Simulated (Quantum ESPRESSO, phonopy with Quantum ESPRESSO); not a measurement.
# BAs (F-43m): thermal conductivity from displaced supercells

Wanted: κ(T) of BAs with its sensitivity to mesh, solver and scattering.

What experiment has found for this phase:
- thermal conductivity 1160 W/m/K near room temperature (given in “Boron isotope effect on the thermal conductivity of boron arsenide single crystals”, 2019, arxiv:1910.02152)
- thermal conductivity 1000 W/m/K near room temperature (given in “Thermal expansion coefficient and lattice anharmonicity of cubic boron arsenide”, 2019, arxiv:1903.01668)

Program: Quantum ESPRESSO 7.5. Level of theory: DFT LDA, scalar-relativistic, plane waves, GBRV ultrasoft pseudopotentials. Results are calculated unless marked as measured.

This is a report of a sequence of runs, with most program output left out.

**1. The structure**

The structure is cubic, space group F-43m (No. 216). The conventional cell has a = 4.777 Å, b = 4.777 Å, c = 4.777 Å, α = 90.00°, β = 90.00°, γ = 90.00°. Nearest to B lie 4 As at 2.07 Å. As has 4 B at 2.07 Å nearest. Farther neighbours are not listed.

**2. A first coarse run**

Before spending time, one coarse run tells the gap and the pressure of the starting cell.

Contents of probe.in:

```
 &control
    calculation='scf',
    prefix='x',
    outdir='./tmp',
    pseudo_dir='./pseudo',
    tprnfor=.true.,
    tstress=.true.,
    verbosity='high',
 /
 &system
    ibrav=0,
    nat=2,
    ntyp=2,
    ecutwfc=40.0,
    ecutrho=240.0,
    occupations='smearing',
    smearing='gaussian',
    degauss=0.01,
 /
 &electrons
    conv_thr=1.0d-07,
    mixing_beta=0.7,
    electron_maxstep=100,
 /
ATOMIC_SPECIES
 B      10.8100  B.upf
 As     74.9216  As.upf
CELL_PARAMETERS angstrom
     0.000000000    2.388500000    2.388500000
     2.388500000    0.000000000    2.388500000
     2.388500000    2.388500000    0.000000000
ATOMIC_POSITIONS crystal
 B      0.000000000   0.000000000   0.000000000
 As     0.250000000   0.250000000   0.250000000
K_POINTS automatic
 6 6 6 0 0 0
```

Launch:

```
> OMP_NUM_THREADS=1 mpirun -n 8 pw.x -nk 8 -in probe.in > probe.out
```

It took 1.6 s on 8 MPI ranks of Arm Neoverse N1, shared host; 12 s of CPU time.

A gap read on the k-mesh alone can miss the band edges.

Numbers from this step:

```
volume per atom   : 13.63 Å³
pressure          : -2.55 GPa
gap on the k-mesh : 1.222 eV
```

The start is under -2.5 GPa at this level and looks like an insulator or semiconductor on this mesh.

**3. Relaxation**

Phonons are second derivatives about a minimum, so cell and atoms are relaxed first, inside the symmetry of the start.

Contents of relax.in:

```
 &control
    calculation='vc-relax',
    prefix='x',
    outdir='./tmp',
    pseudo_dir='./pseudo',
    tprnfor=.true.,
    tstress=.true.,
    forc_conv_thr=2.0d-05,
    etot_conv_thr=1.0d-07,
    nstep=40,
 /
 &system
    ibrav=0,
    nat=2,
    ntyp=2,
    ecutwfc=40.0,
    ecutrho=240.0,
    occupations='fixed',
    nbnd=6,
 /
 &electrons
    conv_thr=1.0d-11,
    mixing_beta=0.7,
    electron_maxstep=100,
 /
 &ions
 /
 &cell
    press_conv_thr=0.1,
 /
ATOMIC_SPECIES
 B      10.8100  B.upf
 As     74.9216  As.upf
CELL_PARAMETERS angstrom
     0.000000000    2.388500000    2.388500000
     2.388500000    0.000000000    2.388500000
     2.388500000    2.388500000    0.000000000
ATOMIC_POSITIONS crystal
 B      0.000000000   0.000000000   0.000000000
 As     0.250000000   0.250000000   0.250000000
K_POINTS automatic
 10 10 10 0 0 0
```

Launch:

```
> OMP_NUM_THREADS=1 mpirun -n 8 pw.x -nk 8 -in relax.in > relax.out
```

The job ended after 8.4 s (8 MPI ranks; 66 s of CPU time).

Relaxation path:

```tsv
step	energy less that of the first step (eV)	largest force (eV/Å)	volume (Å³)
1	0.0000	0.0000	27.25
2	-0.0037	0.0000	26.89
3	-0.0040	0.0000	26.76
4	-0.0040	0.0000	26.76
5	-0.0038	0.0000	26.76
```

```tsv
conventional cell, symmetrised	before	after	change
a (Å)	4.777	4.748	-0.6 %
b (Å)	4.777	4.748	-0.6 %
c (Å)	4.777	4.748	-0.6 %
volume (Å³/atom)	13.63	13.38	-1.8 %
```

Final coordinates:

```
B As
1.0
     0.00000    2.37404    2.37404
     2.37404    0.00000    2.37404
     2.37404    2.37404    0.00000
B As
1 1
Direct
  0.00000 0.00000 0.00000
  0.25000 0.25000 0.25000
```

This step gave:

```
volume per atom   : 13.38 Å³
pressure          : -0.006000 GPa
gap on the k-mesh : 1.103 eV
```

After the last step pw.x solved the final cell once more on a basis chosen for it, which moves the energy without moving the atoms.

**4. Ground state at this cell**

A tight ground state at this cell gives the energy of this member; its pressure is the stress at this cutoff, which can carry an offset from the finite basis.

Contents of scf.in:

```
 &control
    calculation='scf',
    prefix='x',
    outdir='./tmp',
    pseudo_dir='./pseudo',
    tprnfor=.true.,
    tstress=.true.,
 /
 &system
    ibrav=0,
    nat=2,
    ntyp=2,
    ecutwfc=40.0,
    ecutrho=240.0,
    occupations='fixed',
    nbnd=6,
 /
 &electrons
    conv_thr=1.0d-12,
    mixing_beta=0.7,
    electron_maxstep=100,
 /
ATOMIC_SPECIES
 B      10.8100  B.upf
 As     74.9216  As.upf
CELL_PARAMETERS angstrom
     0.000000000    2.374000000    2.374000000
     2.374000000    0.000000000    2.374000000
     2.374000000    2.374000000    0.000000000
ATOMIC_POSITIONS crystal
 B      0.000000000   0.000000000   0.000000000
 As     0.250000000   0.250000000   0.250000000
K_POINTS automatic
 12 12 12 0 0 0
```

Launch:

```
> OMP_NUM_THREADS=1 mpirun -n 8 pw.x -nk 8 -in scf.in > scf.out
```

Elapsed: 3.1 s, on 8 MPI ranks.

This step gave:

| Property | Result |
| --- | --- |
| pressure | 0.002 GPa |
| gap on the k-mesh | 1.108 eV |

On a basis chosen for the relaxed cell the pressure is 0.002 GPa, small enough for phonons.

**5. Zone-centre response**

In a polar crystal the Born charges and ε∞ give the long-range dipole term that a finite supercell misses. They are those of this k-mesh and were not tested on a denser one; where the gap is small they converge slowly, and the LO modes with them.

Contents of ph.in:

```
phonons
 &inputph
    prefix='x',
    outdir='./tmp',
    fildyn='x.dyn',
    tr2_ph=1.0d-18,
    epsil=.true.,
 /
0.000000000 0.000000000 0.000000000
```

scf.in is that of step 4.

Launch:

```
> OMP_NUM_THREADS=1 mpirun -n 8 ph.x -nk 8 -in ph.in > ph.out
```

It took 28 s on 8 MPI ranks.

Numbers from this step:

| Property | Result |
| --- | --- |
| Γ frequencies | -8.3, -8.3, -8.3, 701.8, 701.8, 701.8 cm⁻¹ (negative: imaginary) |
| Γ symmetry | T_2 G_15 P_4 I+R, T_2 G_15 P_4 I+R, T_2 G_15 P_4 I+R, T_2 G_15 P_4 I+R, T_2 G_15 P_4 I+R, T_2 G_15 P_4 I+R |

ε∞:

```
9.71 0.00 0.00
0.00 9.71 0.00
0.00 0.00 9.71
```

Born charge (rows field, columns displacement), before the sum rule (e), principal values of the symmetric part by kind of site:

```tsv
atom	atoms with these values	low	middle	high	mean
B1	1	-0.5323	-0.5323	-0.5323	-0.5323
As2	1	0.5279	0.5279	0.5279	0.5279
```

In full for B1:

```
-0.5323  0.0000  0.0000
 0.0000 -0.5323  0.0000
 0.0000  0.0000 -0.5323
```

The Born charges sum to zero within 0.0044 e; the rest is removed before use. Acoustic frequencies in this log differ from zero by the error of the sum rule, which ph.x does not impose.

**6. A displaced supercell**

One atom (for the harmonic constants) or a pair of atoms (for the cubic ones) is moved by a few hundredths of an ångström; the forces on all atoms give a column of force constants. The threshold is tight because the forces are small.

System of this step: BAs. The cell holds 54 atoms: 27 B and 27 As. Cell: a = 10.072 Å, b = 10.072 Å, c = 10.072 Å, α = 60.0°, β = 60.0°, γ = 60.0°. It derives from BAs, repeated 3×3×3.

Contents of disp-00001.in:

```
 &control
    calculation='scf',
    prefix='x',
    outdir='./tmp',
    pseudo_dir='./pseudo',
    tprnfor=.true.,
    disk_io='none',
 /
 &system
    ibrav=0,
    nat=54,
    ntyp=2,
    ecutwfc=40.0,
    ecutrho=240.0,
    occupations='fixed',
    nbnd=110,
 /
 &electrons
    conv_thr=1.0d-11,
    mixing_beta=0.7,
    electron_maxstep=100,
 /
ATOMIC_SPECIES
 B      10.8100  B.upf
 As     74.9216  As.upf
CELL_PARAMETERS angstrom
     0.000000000    7.122000000    7.122000000
     7.122000000    0.000000000    7.122000000
     7.122000000    7.122000000    0.000000000
ATOMIC_POSITIONS crystal
 B      0.001985697   0.000000000   0.000000000
 B      0.333333333   0.000000000   0.000000000
 B      0.666666667   0.000000000   0.000000000
 B      0.000000000   0.333333333   0.000000000
 B      0.333333333   0.333333333   0.000000000
 B      0.666666667   0.333333333   0.000000000
 B      0.000000000   0.666666667   0.000000000
 B      0.333333333   0.666666667   0.000000000
[... 42 atom lines left out ...]
 As     0.750000000   0.416666667   0.750000000
 As     0.083333333   0.750000000   0.750000000
 As     0.416666667   0.750000000   0.750000000
 As     0.750000000   0.750000000   0.750000000
K_POINTS automatic
 3 3 3 0 0 0
```

Launch:

```
> OMP_NUM_THREADS=1 mpirun -n 4 pw.x -nk 4 -in disp-00001.in > disp-00001.out
```

Wall time 22 min (4 MPI ranks); 89 min of CPU time.

Numbers from this step:

* gap on the k-mesh: 1.141 eV

At this level the gap is 1.14 eV on the k-mesh of the self-consistent run, which can miss the band edges.

**7. Harmonic phonons by phonopy**

This step: DFT LDA, scalar-relativistic, plane waves, GBRV ultrasoft pseudopotentials (phonopy with Quantum ESPRESSO 4.10.0 / 7.5).

Elapsed: 24 min, on 8 threads; 3.1 h of CPU time.

This step gave:

```
point group                              : -43m
highest frequency                        : 736.9 cm⁻¹
Debye temperature from the second moment : 936 K
lowest frequency on the path             : 0 cm⁻¹
zero-point energy                        : 0.1648 eV/cell
Γ frequencies                            : 0, 0, 0, 702.1, 702.1, 702.1 cm⁻¹ (negative: imaginary)
```

Phonopy, LO-TO term from ph.x's tensors. Phonon branches along the path, in cm⁻¹:

```tsv
point	branch 1	branch 2	branch 3	branch 4	branch 5	branch 6
Γ	0	0	0	702	702	706
halfway	150	150	232	670	670	725
X	189	189	319	629	629	737
halfway	188	208	312	629	632	733
U	186	244	290	632	642	723
jump to K	186	244	290	632	642	723
halfway	132	171	237	676	682	711
Γ	0	0	0	702	702	706
halfway	110	110	225	688	688	710
L	138	138	311	674	674	710
halfway	174	215	293	649	661	714
W	214	250	274	628	646	718
halfway	202	212	304	628	636	729
X	189	189	319	629	629	737
```

The modes has structure finer than the step of the table below, so its rows give means over 25 cm⁻¹, whole bins alone (the curve runs from -10 to 769 cm⁻¹). Peaks (cm⁻¹: height): As 186.0: 0.0236, 283.9: 0.0227, 671.0: 0.00309; B 661.2: 0.0346, 715.1: 0.0467.

Phonopy on the run's constants, 21x21x21 mesh, Gaussian sigma 5.6 cm⁻¹. Modes against wavenumber; means over each step; values in 1/cm⁻¹/cell:

```tsv
wavenumber (cm⁻¹)	As	B
25	1.2e-4	1.7e-5
50	5.2e-4	7.2e-5
75	0.00127	1.7e-4
100	0.00274	3.5e-4
125	0.00668	7.8e-4
150	0.0143	0.00151
175	0.0202	0.00182
200	0.0171	0.00127
225	0.0107	6.6e-4
250	0.00871	4.5e-4
275	0.0160	3.3e-4
300	0.0131	1.5e-4
325	9.1e-4	4.9e-6
350	6.0e-8	0
375	0	0
400	0	0
425	0	0
450	0	0
475	0	0
500	0	0
525	0	0
550	0	0
575	0	0
600	2.4e-7	8.9e-6
625	6.2e-4	0.0104
650	0.00202	0.0321
675	0.00261	0.0265
700	0.00123	0.0163
725	0.00109	0.0263
750	1.4e-5	8.8e-4
```

Harmonic. Thermo, by row:

```tsv
T (K)	F_vib (meV/atom)	S (J/mol-atom/K)	C_V (J/mol-atom/K)
0	82.41	0	0
50	82.34	0.561	1.789
100	81.4	3.291	6.447
150	78.85	6.568	9.798
200	74.61	9.78	12.61
250	68.74	12.86	15.01
300	61.31	15.78	16.95
350	52.42	18.51	18.46
400	42.16	21.05	19.63
450	30.63	23.42	20.53
500	17.92	25.62	21.24
550	4.1	27.67	21.8
600	-10.74	29.59	22.24
650	-26.54	31.38	22.6
700	-43.25	33.07	22.9
750	-60.8	34.66	23.14
800	-79.15	36.16	23.34
850	-98.26	37.58	23.52
900	-118.1	38.93	23.66
950	-138.6	40.21	23.79
1000	-159.8	41.43	23.89
```

No LO-TO term. Modes at Γ, with each element's share of the kinetic energy:

```tsv
mode	frequency (cm⁻¹)	symmetry	B %	As %
1	0.0	T2	13	87
2	0.0	T2	13	87
3	0.0	T2	13	87
4	702.1	T2	87	13
5	702.1	T2	87	13
6	702.1	T2	87	13
```

Displacements in mode 5 (702.1 cm⁻¹), the largest set to 1:
```
B1   0.00 -0.50  1.00
As2  0.00  0.07 -0.14
```

No mode is imaginary beyond numerical noise along the path.

The time given is that of the 2 pw.x runs on displaced cells behind this step.

**8. What came out**

```yaml
kappa_at_300_k: not obtained
```

**Reading.** The third-order batch did not finish on sound settings.

[Logs are printed without paths, hosts, clocks, repeated set-up lines and the standing remarks that a program may print on its own settings, such as how far it seeks lower states.]

[Hosts, paths, dates, database ids (printed as entryN), source tags and the programs' standing remarks are cut or masked in the printed files.]

[A step with changed settings may run another functional than the one named; its input shows which.]

[Of the runs on displaced cells, only some may be shown.]
